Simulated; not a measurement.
# Br_O (+1) in a 120-atom cell of Al2O3 (R-3c), part 2 of 2

How does the lattice of Al2O3 (R-3c) respond to Br_O at charge +1, and which states lie at the filling edge? The model is a cell of 120 host atoms with 1 O taken out and 1 Br put in.

Plane-wave PAW DFT, PBEsol; relaxation and single points of a defect supercell at fixed charge in a uniform background.

So far: Set-up; Geometry, PBEsol.

## (3) Levels and charges at this geometry

Level of this step: plane-wave PAW DFT, PBEsol; single point of a charged defect supercell on the structure relaxed with PBEsol.

This run also reports how far each state near the gap is spread.

qp1.point/input.yaml

```yaml
crystal:
  checkpoint: "../qp1.relax.run"
  host: checkpoint
total_charge: 1
basis:
  ecutwfc: 420
  xc_grid: 2
hamiltonian:
  xc: pbesol
kpoints:
  mp_grid: { grid: [1, 1, 1], shift: [0.25, 0.25, 0.25] }
scf:
  occupations: { method: fixed }
  max_iter: 100
output:
  forces: true
  eigenvalues: true
  charged_corrections:
    epsilon: [3.3, 3.3, 3.26]
    static_epsilon: [9.72, 9.72, 11.81]
    defect_position: [0.680261, 0.513594, 0.583333]
  eigenstates: { localisation: true }
  populations: true
  band_densities: [{ bands: [v1, v1] }, { bands: [c1, c1] }]
  write_density: true
  write_potential: true
  volumetric_format: npy
checkpoint:
  read: "../qp1.relax.run"
  write: "../qp1.point.run"
  compress: false
  write_wavefunctions: false
  write_every: 100000
```

On the command line:

```
dft run input.yaml --threads 4 --pin off --max-ram 6594MiB --backend cpu --events-out ev --progress --plain --runs-dir out
```

Numbers of over 12 decimals in the logs are rounded to 6 here.

The log of the run:

```text
[...]
crystal.checkpoint: the structure is that of <dir>, a `relax` run, at its step 7: its result, under pbesol at a charge of 1 e; 120 atoms read, 0 with a starting moment; crystal.structure_sha256 for this input is
[...]
Crystal: 120 atoms, lattice volume = 1027.470 Å³
Basis set: ecut = 420 eV, 20023 PW (Γ), exchange–correlation on 128×128×180 points (8 copies of the dense FFT grid, shifted against one another)
Bands: 408, of which v1, the nominal top of the filled ones, is band 288 counted from 1 (287 counted from 0)
Symmetry: 1 space group operations
[...]
k-points: 1
[...]
SCF iter   1: F=—  HF=-67926.833775 eV  |F-HF|=—  |Δ(HF+E_count)|=         —  Δρ=1.29e-6  dr2=1.63e-8  ethr=8.97e-12  ⟨swp⟩=3.0  Hψ=958  notcnv=0
[...]
SCF iter   2: F=-67926.833775 eV  HF=-67926.833775 eV  |F-HF|=1.31e-9  |Δ(HF+E_count)|=   1.02e-9  Δρ=7.37e-7  dr2=6.08e-9  ethr=2.84e-12  ⟨swp⟩=7.0  Hψ=1996  notcnv=0
SCF 1 converged in 2 iterations: F = -67926.833775 eV  dr2 = 6.08e-9
[...]
SCF converged after 2 iterations
Free energy (F): -67926.833775 eV
[...]
Internal energy: -67926.833775 eV  (E = F + TS)
E sigma→0 (E₀):  -67926.833775 eV
Fermi energy:    7.856286 eV
[...]
--- Forces (eV/Å), atoms counted from 1 ---
  atom   1  Al     0.00236418    -0.00158580     0.00099602
  atom   2  Al    -0.00057025    -0.00039649    -0.00175409
  [... 62 atoms left out ...]
  atom  65  Al    -0.00159366    -0.00441998     0.00506470
  [... 14 atoms left out ...]
  atom  80  O      0.00124774    -0.00077105    -0.00677208
  [... 10 atoms left out ...]
  atom  91  Al    -0.00335085    -0.00308990    -0.00546514
  [... 7 atoms left out ...]
  atom  99  Al     0.00269114     0.00609567     0.00402265
  [... 2 atoms left out ...]
  atom 102  Al     0.00358099     0.00556573    -0.00332974
  [... 4 atoms left out ...]
  atom 107  Br    -0.00182484    -0.00444254     0.00087676
  [... 1 atom left out ...]
  atom 109  O     -0.00121717     0.00154836     0.00742201
  [... 3 atoms left out ...]
  atom 113  O     -0.00149582    -0.00299322    -0.00119986
  [... 3 atoms left out ...]
  atom 117  O     -0.00291862     0.00016532     0.00128214
  [... 2 atoms left out ...]
  atom 120  O      0.00181010    -0.00131062    -0.00035475
  max |Σ_I F_I| component: 5.35e-6 eV/Å
[...]
F Makov-Payne    = n/a  (the rows are of the electrons' constant alone; dft place-levels tells what screens the charge)
[...]
--- Band table (eV) ---
[...]
--- Löwdin populations: 120 sites ---
  site symbol       q [e]
     0     Al      1.7306
     1     Al      1.7272
  [... 62 atoms left out ...]
    64     Al      1.8629
  [... 14 atoms left out ...]
    79      O      6.7765
  [... 10 atoms left out ...]
    90     Al      1.8629
  [... 7 atoms left out ...]
    98     Al      1.8171
  [... 2 atoms left out ...]
   101     Al      1.8171
  [... 4 atoms left out ...]
   106     Br      6.6189
  [... 1 atom left out ...]
   108      O      6.7765
  [... 3 atoms left out ...]
   112      O      6.7766
  [... 3 atoms left out ...]
   116      O      6.7788
  [... 2 atoms left out ...]
   119      O      6.7788
  spilling = 0.008175 (of n_electrons = 576.000000)
--- Band densities, each state counted as filled ---
  window                                       electrons  max residual (eV)  cut levels
  bands: [v1, v1]                               2.000000             2.0e-9           0
  bands: [c1, c1]                               2.000000             1.0e-5           0
```

It took 32 s on 4 threads of Arm Neoverse V1, shared host; peak memory 2.2 GiB.

States next to the filling edge at the first k-point, on the run's own zero (eigenstates.tsv). The participation number counts the atoms that a state is spread over, of 120; bands count from 0.

| spin | band | energy (eV) | occupation | participation | largest share on | share |
| --- | --- | --- | --- | --- | --- | --- |
| both | 282 | 7.547 | 2.00 | 55.3 | O56 | 0.05 |
| both | 283 | 7.568 | 2.00 | 58.4 | O88 | 0.04 |
| both | 284 | 7.598 | 2.00 | 59.6 | O14 | 0.04 |
| both | 285 | 7.695 | 2.00 | 52.4 | Br107 | 0.05 |
| both | 286 | 7.769 | 2.00 | 21.9 | Br107 | 0.14 |
| both | 287 | 7.856 | 2.00 | 11.7 | Br107 | 0.24 |
| both | 288 | 14.779 | 0.00 | 114.4 | Al99 | 0.01 |
| both | 289 | 15.429 | 0.00 | 66.8 | Al102 | 0.06 |
| both | 290 | 15.537 | 0.00 | 27.9 | Br107 | 0.12 |
| both | 291 | 15.591 | 0.00 | 84.2 | Al99 | 0.03 |
| both | 292 | 15.621 | 0.00 | 84.3 | Al99 | 0.03 |

Under PBEsol at one point at (¼, ¼, ¼), the highest filled state is spread over 12 of 120 atoms, and the lowest empty one, 6.92 eV above it, is spread over 114 of 120 atoms.

Löwdin populations of the atoms near the centre, and their excess over far atoms of the same element, which can also hold differences between inequivalent host sites (the log counts sites from 0):

| atom | distance from the centre (Å) | electrons | excess |
| --- | --- | --- | --- |
| Br107 | 0.19 | 6.619 | - |
| Al99 | 2.18 | 1.817 | 0.089 |
| Al102 | 2.18 | 1.817 | 0.089 |
| Al91 | 2.29 | 1.863 | 0.135 |
| Al65 | 2.29 | 1.863 | 0.135 |
| O117 | 2.54 | 6.779 | 0.002 |
| O120 | 2.54 | 6.779 | 0.002 |
| O80 | 2.70 | 6.777 | 0.000 |

Smooth density of the highest filled band in the ac plane at fractional y = 0.514, through the centre, with atoms of O and Al and Br within 0.45 Å of it.

Ten even steps from '_' (0.00 Å⁻³) to '@' (0.21 Å⁻³), each cell a mean:
```
______________________________________________________
______________________________________________________
______________________________________________________
______________________________________________________
______________________________________________--::..__
__________________________________________..--%%++..__
__________________________________________..##==______
__________________________________..::::______________
________________________________..==@@%%==..__________
____________________________________::--::____________
______________________________::++@@%%--______________
______________________________..--####==..____________
____________________________________..________________
____________________________________________::..______
____________________________________________....______
______________________________________________________
______________________________________________________
______________________________________________________
______________________________________________________
______________________________________________________
______________________________________________________
__________________..__________________________________
__________________..__________________________________
______________________________________________________
```
Columns run along a (9.5 Å), rows up along c (13.0 Å). Atoms in or near the plane, at fractional coordinates: O at (0.32, 0.42), O at (0.16, 0.92), Al at (0.00, 0.65), Al at (0.00, 0.85), Al at (0.00, 0.15), Al at (0.00, 0.35), O at (0.33, 0.76), O at (0.18, 0.58), O at (0.33, 0.08), O at (0.16, 0.25), O at (0.82, 0.41), O at (0.67, 0.92), Al at (0.46, 0.66), Al at (0.50, 0.86) and more.

Smooth density of the lowest empty band in the ac plane at fractional y = 0.514, through the centre, with atoms of O and Al and Br within 0.45 Å of it.

Ten steps, logarithmic in the rise over the least value, from '_' (0.01 × 1e-2 Å⁻³) to '@' (2.83 × 1e-2 Å⁻³), each cell a mean:
```
====::..----::::--------==++++==::..----::----------==
++==::==%%%%++..------====++++==::**@@%%==::--------==
----::--****==..--==============::++##**::::======----
::------......::----==++++======--::::::------------::
--------------..::++====++**++============::--==--::--
--::::::----::--##@@%%====++++--::--====::==%%@@##::--
====----====----**%%##::==++++==::::----..==####++--==
====++================----==++++--......____..::==++++
======----==----++****++====++==::--++++--__::==++++==
**++==++@@@@##::==++++++++++==::----==**++..::--==++++
**++--==%%##++::==++========--..--====++--..::--==++++
++++==::::::========----====--::__::::....::------==++
++++======++++----==--::==++++==::::::::::..----::--++
++++======++----##@@%%--==****++======--..++%%@@++--++
============--::++##**--==++++++++++====::++%%%%==::==
----======------::::--==========++====----::....::----
==----::==--::--================----==::::------------
==--::**@@%%==::----::::::--==::==%%@@##::--==--::::--
====::++##**--::----::::::--==----**##++::--==--::::--
--====--::..::----::::--------==--::..::--------------
----======----..::--::::--------======--::..----::----
====--------..--##%%**::--======------::..**%%%%==::==
====--------::--**##++..==++++==--------..++##**--::==
====--::::----::......--==++++==----------::....::--==
```
Columns run along a (9.5 Å), rows up along c (13.0 Å). Atoms in or near the plane, at fractional coordinates: O at (0.32, 0.42), O at (0.16, 0.92), Al at (0.00, 0.65), Al at (0.00, 0.85), Al at (0.00, 0.15), Al at (0.00, 0.35), O at (0.33, 0.76), O at (0.18, 0.58), O at (0.33, 0.08), O at (0.16, 0.25), O at (0.82, 0.41), O at (0.67, 0.92), Al at (0.46, 0.66), Al at (0.50, 0.86) and more.

Electrostatic potential energy in the ac plane at fractional y = 0.514, through the centre, with atoms of O and Al and Br within 0.45 Å of it. With pseudopotentials it is smooth inside the atoms' cores, unlike the true potential.

Ten even steps from '_' (-35 eV) to '@' (13 eV), each cell a mean:
```
@@@@@@@@####%%@@@@@@@@@@@@@@@@@@@@%%**##%%@@@@@@@@@@@@
##%%%%++..__==@@@@@@@@@@%%####%%##--__..##@@@@@@@@%%%%
********----##@@@@@@@@##********##==::==%%@@@@@@%%****
%%****%%@@@@@@@@@@@@%%****####**##@@@@@@@@@@@@@@##**##
****##@@@@@@@@@@**++**%%******##%%@@@@@@@@@@##**####**
%%%%@@@@@@@@@@**..__..##%%%%%%@@@@@@@@@@@@**____::##%%
####%%@@@@@@@@%%==::==******##%%@@@@@@@@@@##--::==%%##
******%%@@@@@@@@@@%%****####++##%%@@%%@@@@@@@@%%%%****
%%****##****%%@@@@%%##******++****--::==##@@@@@@##++##
****##==____--%%@@@@%%####**####::______--%%@@@@%%##**
%%@@@@**::::++%%@@@@@@@@@@@@@@%%--______==%%@@@@@@@@@@
@@@@@@@@@@%%%%%%@@@@@@@@@@@@@@@@%%**++**%%@@@@@@@@@@@@
@@@@@@@@@@@@@@%%####%%@@@@@@@@@@@@@@@@@@@@%%%%%%@@@@@@
##%%@@@@@@@@@@##::__--%%%%####%%@@@@@@@@@@++..::**@@%%
******%%@@@@@@%%==::++##********##@@@@@@@@**::::**##**
%%##**%%@@@@@@@@@@@@%%##**####****%%@@@@@@@@@@@@%%****
****####**##@@@@@@@@@@%%********######%%@@@@@@@@@@##**
%%%%##::__..**@@@@@@@@@@%%%%%%%%++..__==%%@@@@@@@@@@%%
######==..--##@@@@@@@@@@%%####%%**::..++%%@@@@@@@@%%##
******%%%%@@@@@@@@@@@@##********##%%%%@@@@@@@@@@%%****
%%****%%@@@@@@@@##**##****####**##@@@@@@@@%%**####****
****##@@@@@@@@**..__::##********%%@@@@@@%%--____++##**
%%@@@@@@@@@@@@##::..==%%@@%%%%@@@@@@@@@@%%++..::##@@@@
@@@@@@@@@@@@@@@@%%@@@@@@@@@@@@@@@@@@@@@@@@@@%%@@@@@@@@
```
Columns run along a (9.5 Å; values clipped at the 3rd and 97th percentile), rows up along c (13.0 Å). Atoms in or near the plane, at fractional coordinates: O at (0.32, 0.42), O at (0.16, 0.92), Al at (0.00, 0.65), Al at (0.00, 0.85), Al at (0.00, 0.15), Al at (0.00, 0.35), O at (0.33, 0.76), O at (0.18, 0.58), O at (0.33, 0.08), O at (0.16, 0.25), O at (0.82, 0.41), O at (0.67, 0.92), Al at (0.46, 0.66), Al at (0.50, 0.86) and more.

From the caveats of place-levels on the PBEsol run of this state at one point at (¼, ¼, ¼), each cut to its opening words:

- charge +1: how wide its charge is, is not read beside other atoms or cores, and a band state would take no correction

## (4) Outcome

```yaml
charge: +1
total_moment: none, the run has no spin polarisation
energy_gained_in_the_first_finished_relaxation_of_this_state_as_set_up: 9.38 eV, from the randomly displaced start
largest_displacement_from_the_ideal_sites: 0.43 Å
neighbours_of_br107: Al 2.20, Al 2.20, Al 2.31, Al 2.32, O 2.70, O 2.70, O 2.71, O 2.71, O 2.74, O 2.74 Å
correction_by_place_levels_image_charge_and_alignment_pbesol: 0.35 eV
move_of_br107_off_its_site: 0.18 Å
highest_filled_state_at_the_first_k_point: spread over 12 of 120 atoms
lowest_empty_state_at_the_first_k_point: 6.92 eV above it, spread over 114 of 120 atoms
```

What this shows: At charge +1 the cell relaxes by 9.38 eV from its start (a figure that depends in part on that start) in its first finished relaxation; after the last one (PBEsol) atoms stand up to 0.43 Å from the ideal sites; at the first k-point the highest filled state is spread over 12 of 120 atoms and the lowest empty one lies 6.92 eV above it. place-levels (PBEsol) holds charge +1 at 0 μB, and puts (+1/0) at 6.05 eV (with band filling) above the valence top, with a gap of 6.03 eV. The energy fell by 9.378 eV from the randomly displaced start; against the sites as typed, Al91 ends farthest off, by 0.43 Å, once the mean shift is taken out. Limits: one k-point off the zone centre stands for the whole zone; PBEsol makes the gap too small and tends to spread out bound carriers.

[Logs are printed without paths, hosts, clocks, repeated set-up lines and the standing remarks that a program may print on its own settings, such as how far it seeks lower states.]

[Hosts, paths, dates, database ids (printed as entryN), source tags and the programs' standing remarks are cut or masked in the printed files.]

[A defect's name tells the site on which it was built; relaxed atoms can leave that site.]

[For some hosts the program warned that the k-mesh of the response run may be too coarse for force constants and the static dielectric constant; such warnings are not shown here.]
